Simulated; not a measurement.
# Static equation of state of KH6C3NO5 (P2_1/c) (64 atoms)

The cell holds 64 atoms: 4 K, 24 H, 12 C, 4 N and 20 O. Cell: a = 7.312 Å, b = 12.550 Å, c = 6.591 Å, α = 90.0°, β = 105.9°, γ = 90.0°. It derives from KH6C3NO5 (P2_1/c), repeated 1×1×1. The starting structure: KH6C3NO5, space group P2_1/c, structure from the Crystallography Open Database, 1 x 1 x 1 conventional cells; every coordinate displaced by a Gaussian of 0.01 Å; bonds to H set to neutron lengths (C-H 1.089, N-H 1.015, O-H 0.983, B-H 1.19 Å) where the listed ones are shorter.

Calculated with an electronic-structure code: Kohn-Sham DFT, LDA, PAW (set soft_2), plane waves; cutoff 420 eV, k-mesh 2×1×2, fixed occupations. Cell and atoms were relaxed first, to V0 = 9.0868 Å³ an atom at a residual P0 = 0.005 GPa. The cell was then scaled evenly, and the atoms were relaxed at each volume.

```
volume (Å³/atom)  pressure (GPa)
          8.1781               ?
          8.5416           2.359
          8.8142           1.032
          9.3594         -0.8631
          9.6320          -1.545
```

**Question.** Fit the third-order Birch–Murnaghan equation to the rows given and extrapolate to the withheld row.

**Working.**

Take the Eulerian strain f = ½[(V0/V)^(2/3) − 1] and the normalised pressure F = (P − P0) / [3f(1 + 2f)^(5/2)]. The third-order Birch–Murnaghan equation is then the line F = B0 + (3/2)B0(B′ − 4) f, so u = f and v = F.

| u = f | v = F (GPa) |
| --- | --- |
| 0.0210563 | 33.6045 |
| 0.0102568 | 31.7231 |
| -0.00975646 | 31.1716 |
| -0.0190504 | 29.8951 |

With n = 4: mean u = 6.2657e-4, mean v = 31.5986, Σ(u − ū)² = 0.0010051, Σ(u − ū)(v − v̄) = 0.080133. Slope b = 0.080133 / 0.0010051 = 79.726; intercept a = v̄ − b ū = 31.549.

So B0 = a = 31.5 GPa and B′ = 4 + 2b/(3a) = 5.68. At the withheld volume f = 0.03638, F = a + b f = 34.45 GPa, and P = P0 + 3f(1 + 2f)^(5/2) F.

Prediction at 8.1781: 4.487 GPa. The run gave 4.583 GPa, so the fit is low by 0.096 GPa (2.1 % of the value).

The series isn't one smooth equation of state: even a line fitted to all rows, the withheld one included, misses F by up to 2.6 %. B0 and B′ are then only the numbers of this fit, not moduli of the material. Among the rows given, the largest miss of the fit is at 8.5416, by 0.026 GPa (0.43 % of the range of the table).

Limits: Static cells at zero temperature; the cell shape is held. The program notes that the SCF threshold of these relaxations is loose for the stress. The functional has no dispersion term, which matters for the binding between molecules or layers, where LDA binds through overlap of densities alone.

Wall times in the study that this comes from, which may hold more runs than are used here (LDA, KH6C3NO5, 64 atoms, k-mesh 2×1×2, cutoff 420 eV), all on 4 threads of Arm Neoverse V2, shared host:

| run | runs | wall time |
| --- | --- | --- |
| SCF and DOS | 1 | 14 s |
| relaxation of atoms | 5 | 45 to 50 s each |

[Logs are printed without paths, hosts, clocks, repeated set-up lines and the standing remarks that a program may print on its own settings, such as how far it seeks lower states.]

[Hosts, paths, dates, database ids (printed as entryN), source tags and the programs' standing remarks are cut or masked in the printed files.]
